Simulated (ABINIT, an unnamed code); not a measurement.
Cl (Cmce), treated twice.

It takes space group Cmce (No. 64, orthorhombic). The conventional cell has a = 6.290 Å, b = 4.500 Å, c = 8.210 Å, α = 90.00°, β = 90.00°, γ = 90.00°. Nearest to Cl lie 1 Cl at 2.02 Å.

```
Cl
1.0
     3.14500   -2.25000    0.00000
     3.14500    2.25000    0.00000
     0.00000    0.00000    8.21000
Cl
4
Direct
  0.87000 0.13000 0.10000
  0.63000 0.37000 0.60000
  0.13000 0.87000 0.90000
  0.37000 0.63000 0.40000
```

The cell and positions come from the Crystallography Open Database and are kept as given unless a step says otherwise.

The first (ABINIT, G0W0 on PBE, norm-conserving files, 4×4×2 mesh, 318 bands, screening to 176.9 eV, Godby-Needs plasmon pole) moved the gap on the mesh from 2.47 eV to 5.62 eV.

Q: What gap does the second give (unnamed code, G0W0 on PBE, norm-conserving files, 4×4×2 mesh, 318 bands, screening to 176.87 eV, Godby-Needs plasmon pole)?

5.60 eV, that is −0.02 eV from the first. The unnamed code solves the quasiparticle equation, where the first program linearises it; linearised, the unnamed code gives 5.635 eV. The starting gaps are 2.469 eV and 2.469 eV, so the corrections differ by −0.025 eV. No run here separates the causes.

In the G0W0 run levels were corrected at 2 k points alone, so a gap called «on the mesh» is the least over those, and an edge elsewhere would be missed.

The 4×4×2 mesh is coarse for this cell (its supercell is 15 Å along the shortest edge). The RPA ε∞ on it, from the PBE start, is 2.12, 2.87 and 3.97; such meshes misread the long-range screening, most where the gap is narrow.

Measured cost of this study's runs, whether or not they are used above (PBE, Cl, 4 atoms), on shared hosts:

| program | run | k-mesh | cutoff | bands | empty bands | screening cutoff | frequencies | hardware | wall time |
| --- | --- | --- | --- | --- | --- | --- | --- | --- | --- |
| unnamed code | G0W0 | 4×4×2 | 680.3 eV | – | 304 | 176.9 eV | plasmon pole | 4 threads of Arm Neoverse N1 | 2.5 min |

Each time is that of one step. Some steps read the files of earlier runs, which need not all be listed here.

[Paths, hosts, dates, memory and timing lines, banners, echoed tables and standing remarks are left out of the program output.]

[Logs are printed without paths, hosts, clocks, repeated set-up lines and the standing remarks that a program may print on its own settings, such as how far it seeks lower states.]

[Runs of the session that timed out or met a known fault of the program may be left out.]

[Hosts, paths, dates, database ids (printed as entryN), source tags and the programs' standing remarks are cut or masked in the printed files.]

[G0W0 gaps are taken among the corrected bands and points alone; a level outside them can change the order at an edge.]

[Where the unnamed code stands beside ABINIT at settings called matched, ABINIT's density can come from a denser mesh and the files from another edition; pairs whose starting gaps differed by over 0.03 eV were left out, so agreement reads better than it is.]
